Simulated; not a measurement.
# Li9S3N (Pm-3m): Li_i (8-fold void), q = −1, part 2 of 2

How does the lattice of Li9S3N (Pm-3m) respond to Li_i (8-fold void) at charge −1, and which states lie at the filling edge? The model is a cell of 104 host atoms with 1 Li put in.

Plane-wave PAW DFT, PBEsol; relaxation and single points of a defect supercell at fixed charge in a uniform background.

So far: The structure; Geometry, PBEsol.

**3. Single point on the relaxed structure**

Level of this step: plane-wave PAW DFT, PBEsol; single point of a charged defect supercell on the structure relaxed with PBEsol.

Defect states can disperse in a cell of this size, so the energy is taken again at a 2×2×2 shifted mesh, on the relaxed structure. This run also reports how far each state near the gap is spread.

The sampling is now a 2×2×2 shifted mesh.

Contents of qm1.point/input.yaml:

```yaml
crystal:
  checkpoint: "../qm1.relax.run"
  host: checkpoint
total_charge: -1
basis:
  ecutwfc: 420
  xc_grid: 2
hamiltonian:
  xc: pbesol
kpoints:
  mp_grid: { grid: [2, 2, 2], shift: [0.5, 0.5, 0.5] }
scf:
  occupations: { method: fermi_dirac, width: 0.01 }
  max_iter: 60
output:
  forces: true
  eigenvalues: true
  charged_corrections:
    epsilon: 4.54
    static_epsilon: 11.18
    defect_position: [0.0, 0.0, 0.25]
  eigenstates: { localisation: true }
  populations: true
  band_densities: [{ bands: [v1, v1] }, { bands: [c1, c1] }]
  write_density: true
  write_potential: true
  volumetric_format: npy
checkpoint:
  read: "../qm1.relax.run"
  write: "../qm1.point.run"
  compress: false
  write_wavefunctions: false
  write_every: 100000
```

Started as:

```console
dft run input.yaml --threads 4 --pin off --max-ram 7536MiB --backend cpu --events-out ev --progress --plain --runs-dir out
```

Numbers of over 12 decimals in the logs are rounded to 6 here.

Output:

```text
[...]
crystal.checkpoint: the structure is that of <dir>, a `relax` run, at its step 18: its result, under pbesol at a charge of -1 e; 105 atoms read, 0 with a starting moment; crystal.structure_sha256 for this input is
[...]
Crystal: 105 atoms, lattice volume = 1298.402 Å³
Basis set: ecut = 420 eV, 25413 PW (Γ), exchange–correlation on 150×150×150 points (8 copies of the dense FFT grid, shifted against one another)
Bands: 307, of which v1, the nominal top of the filled ones, is band 202 counted from 1 (201 counted from 0)
Symmetry: 1 space group operations
[...]
k-points: 4 of 8 (time reversal used)
[...]
Stability of the state it starts from, as read at its close in the unpolarized treatment: not read negative (Ritz values of 1 − χ₀K, real part plus size of imaginary part, from 1.0 to 1.2, by its mixing steps under no symmetry)
[...]
iter 1 solved again at ethr=5.25e-7 eV; its pass at ethr=3.10e-3 eV (dr2=2.12e-3 eV) is discarded
[...]
SCF iter   6: F=-39186.781853 eV  HF=-39186.781853 eV  |F-HF|=3.86e-10  |Δ(HF+E_count)|=   6.62e-9  Δρ=2.40e-7  dr2=1.24e-9  ethr=2.82e-12  ⟨swp⟩=17.2  Hψ=8679  notcnv=0
SCF 1 converged in 6 iterations: F = -39186.781853 eV  dr2 = 1.24e-9
[...]
SCF converged after 6 iterations
Free energy (F): -39186.781853 eV
[...]
Internal energy: -39186.779528 eV  (E = F + TS)
E sigma→0 (E₀):  -39186.780691 eV
Entropy (-TS):   -0.002325 eV (-0.022 meV/atom)
Fermi energy:    6.601266 eV
[...]
--- Forces (eV/Å), atoms counted from 1 ---
  atom   1  Li    -0.00933893     0.01290572     0.01709773
  atom   2  Li    -0.01141904    -0.01998570    -0.01347471
  [... 6 atoms left out ...]
  atom   9  Li     0.02738933     0.00160153     0.01237024
  [... 2 atoms left out ...]
  atom  12  S      0.00230188    -0.00411415    -0.01224678
  [... 17 atoms left out ...]
  atom  30  Li    -0.00219707    -0.01314906    -0.00747051
  [... 3 atoms left out ...]
  atom  34  Li    -0.00093614    -0.00595809    -0.01107440
  [... 18 atoms left out ...]
  atom  53  Li     0.00749814     0.01127446     0.00854667
  [... 3 atoms left out ...]
  atom  57  Li    -0.00251864     0.00672284     0.01152425
  [... 23 atoms left out ...]
  atom  81  Li     0.01465278     0.01912500     0.01327606
  [... 2 atoms left out ...]
  atom  84  Li    -0.02859896    -0.00245619    -0.01359313
  [... 20 atoms left out ...]
  atom 105  Li     0.00052206    -0.00171112    -0.00919127
  max |Σ_I F_I| component: 5.73e-6 eV/Å
--- Charged-cell corrections in eV (Makov–Payne, q = -1.000 e, ε = 4.540 of the electrons, 11.180 with the ions) ---
[...]
E_corr1          = +0.412447  (monopole, q²α_M/2εL)
  F Makov-Payne    = n/a  (the rows are of the electrons' constant alone; dft place-levels tells what screens the charge)
[...]
--- Band table (eV) ---
[...]
[... further k-points left out ...]
--- Löwdin populations: 105 sites ---
  site symbol       q [e]
     0     Li      2.3648
     1     Li      2.3727
  [... 6 atoms left out ...]
     8     Li      2.3728
  [... 2 atoms left out ...]
    11      S      7.0703
  [... 17 atoms left out ...]
    29     Li      2.3713
  [... 3 atoms left out ...]
    33     Li      2.3716
  [... 18 atoms left out ...]
    52     Li      2.3715
  [... 3 atoms left out ...]
    56     Li      2.3715
  [... 23 atoms left out ...]
    80     Li      2.3729
  [... 2 atoms left out ...]
    83     Li      2.3725
  [... 20 atoms left out ...]
   104     Li      2.4357
  spilling = 0.019510 (of n_electrons = 404.000000)
--- Band densities, each state counted as filled ---
  window                                       electrons  max residual (eV)  cut levels
  bands: [v1, v1]                               2.000000             3.3e-9           0
  bands: [c1, c1]                               2.000000             3.4e-7           0
```

Elapsed: 3 min, on 4 threads of Arm Neoverse V1, shared host; peak memory 5.3 GiB; 12 min of CPU time.

In the SCF lines HF is the Harris–Foulkes energy and dr2 the Hartree energy of the density residual, in eV; the loop may stop once dr2 is under the threshold and the program's other checks hold. Hψ counts applications of the Hamiltonian.

Under PBEsol at a 2×2×2 shifted mesh the largest force component on this structure is 0.03 eV/Å.

States next to the filling edge at the first k-point, on the run's own zero (eigenstates.tsv). The participation number counts the atoms that a state is spread over, of 105; bands count from 0.

| spin | band | energy (eV) | occupation | participation | largest share on | share |
| --- | --- | --- | --- | --- | --- | --- |
| both | 196 | 3.505 | 2.00 | 19.0 | N104 | 0.12 |
| both | 197 | 3.540 | 2.00 | 12.7 | N91 | 0.15 |
| both | 198 | 3.573 | 2.00 | 11.8 | N91 | 0.16 |
| both | 199 | 3.612 | 2.00 | 21.7 | N65 | 0.10 |
| both | 200 | 3.636 | 2.00 | 21.5 | N104 | 0.10 |
| both | 201 | 6.550 | 1.99 | 92.2 | Li9 | 0.01 |
| both | 202 | 6.649 | 0.02 | 92.1 | Li70 | 0.01 |
| both | 203 | 7.042 | 0.00 | 55.5 | Li33 | 0.04 |
| both | 204 | 7.410 | 0.00 | 83.3 | Li97 | 0.02 |
| both | 205 | 7.464 | 0.00 | 94.0 | Li32 | 0.02 |
| both | 206 | 7.498 | 0.00 | 100.5 | Li58 | 0.01 |

Under PBEsol at the first k-point of a 2×2×2 shifted mesh, the highest filled state is spread over 92 of 105 atoms, and the lowest empty one, 0.10 eV above it, is spread over 92 of 105 atoms.

Valence electrons by atom (Löwdin), nearest atoms first, with the excess over far atoms of the same element, which can also hold differences between inequivalent host sites (the log counts sites from 0):

| atom | distance from the centre (Å) | electrons | excess |
| --- | --- | --- | --- |
| Li105 | 0.01 | 2.436 | 0.071 |
| Li84 | 2.43 | 2.372 | 0.008 |
| Li30 | 2.44 | 2.371 | 0.007 |
| Li9 | 2.44 | 2.373 | 0.008 |
| Li57 | 2.44 | 2.372 | 0.007 |
| Li53 | 2.44 | 2.371 | 0.007 |
| Li2 | 2.44 | 2.373 | 0.008 |
| Li34 | 2.44 | 2.372 | 0.007 |

Smooth density of the highest filled band in the ac plane at fractional y = 0.000, through the centre, with atoms of S and N and Li within 0.45 Å of it.

Ten steps, logarithmic in the rise over the least value, from '0' (0.26 × 1e-3 Å⁻³) to '9' (6.14 × 1e-3 Å⁻³), each cell a mean:
```
5434566666654357743456666665335
3456666556666555555666555666543
7777764334677776677765423567777
8888742432578888888763243268888
9998647886468899988755788647899
9998558877568899998756788747899
9998658987568899998756889747899
9998735774478888888763677457899
8888752003578877788764100467888
5667765445677666666766545567765
3335666666655456644566666665433
6534566666653258742456666665346
6545677776654357743466677765445
5556777666666556555666667777655
6677766555677776677776555677766
6777642443578888888764343257777
5676536886257888888743787526766
8666457788347899988616987745667
7666457897257889988625887635666
6777524774368888888752676346776
6777754334678877778775333567777
6667776666777666666776666777766
5556677776665456644566677776555
7534667776653258742456677665446
```
Columns run along a (10.9 Å), rows up along c (10.9 Å). Atoms in or near the plane, at fractional coordinates: S at (0.24, 0.25), N at (0.00, 0.00), S at (0.25, 0.75), N at (0.00, 0.50), S at (0.76, 0.25), N at (0.50, 0.00), S at (0.75, 0.75), N at (0.50, 0.50), Li at (0.00, 0.25).

Smooth density of the lowest empty band in the ac plane at fractional y = 0.000, through the centre, with atoms of S and N and Li within 0.45 Å of it.

Ten steps, logarithmic in the rise over the least value, from '0' (0.02 × 1e-2 Å⁻³) to '9' (1.13 × 1e-2 Å⁻³), each cell a mean:
```
6656889999876577765788999987666
3224688998764345533578898876323
6641367887641466652257888752256
8876236776335778776424677514688
9998644665567888887765576457899
9998876447888889988888645778999
9998765557778888888777655678899
9987525775456788887644676336889
8764147776423677765235787632578
5421578888752355541367888864135
4445789998875456644678999886544
7767889999876678866788999987667
6656789999876578765788999987556
5434688888764246533578898876335
6542467887630456652146788753356
7654246764114677775303676533566
6666544653457788887653365445666
8666776346777888888777634676657
7666665445667888887766544666666
6665435663146788877531466434666
7653256776402567764125677642466
6533578888751255540367888764245
5435789998875457644678999886445
7766889999876678866788999987667
```
Columns run along a (10.9 Å), rows up along c (10.9 Å). Atoms in or near the plane, at fractional coordinates: S at (0.24, 0.25), N at (0.00, 0.00), S at (0.25, 0.75), N at (0.00, 0.50), S at (0.76, 0.25), N at (0.50, 0.00), S at (0.75, 0.75), N at (0.50, 0.50), Li at (0.00, 0.25).

Electrostatic potential energy in the ac plane at fractional y = 0.000, through the centre, with atoms of S and N and Li within 0.45 Å of it. With pseudopotentials it is smooth inside the atoms' cores, unlike the true potential.

Ten even steps from '0' (-35 eV) to '9' (8 eV), each cell a mean:
```
0389999999999930169999999999971
8999999999999998899999999999998
9999999999999999999999999999999
9999998888999999999999888999999
9999984214899999999996212699999
9999961120699999999983020389999
9999972011699999999984010489999
9999987547899999999998545899999
9999999999999999999999999999999
9999999999999999999999999999999
4799999999999974589999999999986
0189999999999810059999999999950
0389999999999930169999999999960
7899999999999997899999999999998
9999999999999999999999999999999
9999998889999999999999888999999
5789973125899999999998312589986
0379840212799999999995021179862
2589951103899999999996110279873
7899986457999999999998645799988
9999999999999999999999999999999
9999999999999999999999999999999
3699999999999974589999999999985
0189999999999810049999999999950
```
Columns run along a (10.9 Å; values clipped at the 3rd and 97th percentile), rows up along c (10.9 Å). Atoms in or near the plane, at fractional coordinates: S at (0.24, 0.25), N at (0.00, 0.00), S at (0.25, 0.75), N at (0.00, 0.50), S at (0.76, 0.25), N at (0.50, 0.00), S at (0.75, 0.75), N at (0.50, 0.50), Li at (0.00, 0.25).

From the caveats of place-levels on the PBEsol run of this state at a 2×2×2 shifted mesh, each cut to its opening words:

- charge −1: it parts from the run at its places by a charge that spreads by about 4.7 Å along one vector (1.9 Å or more is wide), by its potential at epsilon 4.54, taken [...]
- charge −1: its displacements don't fall off away from the defect: farther atoms stand 0.029 Å off the host's places

**4. What came out**

```
charge                                                                 : −1
total moment                                                           : none, the run has no spin polarisation
energy over the lowest state of this charge, uncorrected               : 0.06 eV
energy gained in the first finished relaxation of this state as set up : 1.35 eV, from the start as set up
largest displacement from the places given at the start                : 0.18 Å
neighbours of Li105                                                    : Li 2.43, Li 2.43, Li 2.44, Li 2.44, Li 2.44, Li 2.45, Li 2.45, Li 2.45 Å
highest filled state at the first k-point                              : spread over 92 of 105 atoms
lowest empty state at the first k-point                                : 0.10 eV above it, spread over 92 of 105 atoms
```

At charge −1 the cell relaxes by 1.35 eV from its start (a figure that depends in part on that start) in its first finished relaxation; after the last one (PBEsol) atoms stand up to 0.18 Å from the places given at the start; at the first k-point the highest filled state is spread over 92 of 105 atoms and the lowest empty one lies 0.10 eV above it. place-levels (PBEsol) holds charge −1 at 2 μB (lowest) and 0 μB (0.06 eV over the lowest), and puts (0/−1) at 2.45 eV (with band filling) above the valence top, with a gap of 2.37 eV. Another run of this charge, with another spin or start, lies 0.06 eV lower under PBEsol at a 2×2×2 shifted mesh, a margin that sampling or further relaxation can turn. The energy fell by 1.349 eV from the randomly displaced start; against the sites as typed, Li81 ends farthest off, by 0.18 Å. Limits: PBEsol makes the gap too small and tends to spread out bound carriers.

[Logs are printed without paths, hosts, clocks, repeated set-up lines and the standing remarks that a program may print on its own settings, such as how far it seeks lower states.]

[Hosts, paths, dates, database ids (printed as entryN), source tags and the programs' standing remarks are cut or masked in the printed files.]

[A defect's name tells the site on which it was built; relaxed atoms can leave that site.]

[For some hosts the program warned that the k-mesh of the response run may be too coarse for force constants and the static dielectric constant; such warnings are not shown here.]
